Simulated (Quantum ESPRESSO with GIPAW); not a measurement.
# From a shielding tensor to span, skew and asymmetry: 17O in K2S2O7

A GIPAW calculation (PBEsol, plane-wave PAW, Quantum ESPRESSO with GIPAW in a patched development version; no macroscopic shape term) gives this shielding tensor, in ppm and Cartesian axes, for one O site of K2S2O7 (atom 19; non-bridging on S; 4 neighbours; site symmetry 1):

```
     34.08       24.73      -28.53
     30.15       40.06      -26.33
    -38.32      -38.42       87.69
```

The cell is the C2/c form of a database entry, atoms relaxed, static and at 0 K.

**Task.** Find the isotropic shielding, the principal values, span and skew, and the reduced anisotropy and asymmetry.

1. The isotropic value is a third of the trace: (34.08 + 40.06 + 87.69) / 3 = 53.9 ppm.

2. Line positions depend to first order on the symmetric part alone, (σ + σᵀ)/2. The antisymmetric part, at most 6.0 ppm here, drops out. Less the isotropic value, the symmetric part is

```
    -19.86       27.44      -33.42
     27.44      -13.88      -32.38
    -33.42      -32.38       33.75
```

3. For this traceless matrix D, let p = tr(D²)/6 = 1260 and q = det(D)/2 = 39807. With φ = arccos(q / p^(3/2)) / 3 = 9.06°, the eigenvalues are 2√p cos(φ + 120°·m): 70.1, -25.4 and -44.7. So σ11 = 9.2, σ22 = 28.6 and σ33 = 124.1 ppm.

4. Span Ω = σ33 − σ11 = 114.9 ppm. Skew κ = 3(σ_iso − σ22)/Ω = 0.66.

5. In the Haeberlen order, zz is the value farthest from σ_iso (124.1), yy the nearest (28.6). The reduced anisotropy is σ_zz − σ_iso = 70.1 ppm and η = (σ_yy − σ_xx)/(σ_zz − σ_iso) = 0.28.

6. From the shielding alone, a static powder pattern of a rigid site is 114.9 ppm wide, with its peak 95.5 ppm from the most shielded edge; the quadrupolar coupling of this nucleus reshapes it and can swamp it.

Measured cost of this study's runs, whether or not they are used above (PBEsol, K2S2O7, 22 atoms, k-mesh 3×3×2, cutoff 55 Ry), all on 4 MPI ranks of Arm Neoverse V2, shared host:

| program | run | wall time |
| --- | --- | --- |
| Quantum ESPRESSO | SCF | 6.1 min |
| Quantum ESPRESSO's gipaw.x | NMR shieldings | 41 min |

Each time is that of one step. Some steps read the files of earlier runs, which need not all be listed here.

[Banner, clock, file and message-heading lines were taken out of the pw.x and gipaw.x logs.]

[Logs are printed without paths, hosts, clocks, repeated set-up lines and the standing remarks that a program may print on its own settings, such as how far it seeks lower states.]

[Hosts, paths, dates, database ids (printed as entryN), source tags and the programs' standing remarks are cut or masked in the printed files.]

[This study's Quantum ESPRESSO runs used a patched development version (8.0dev).]
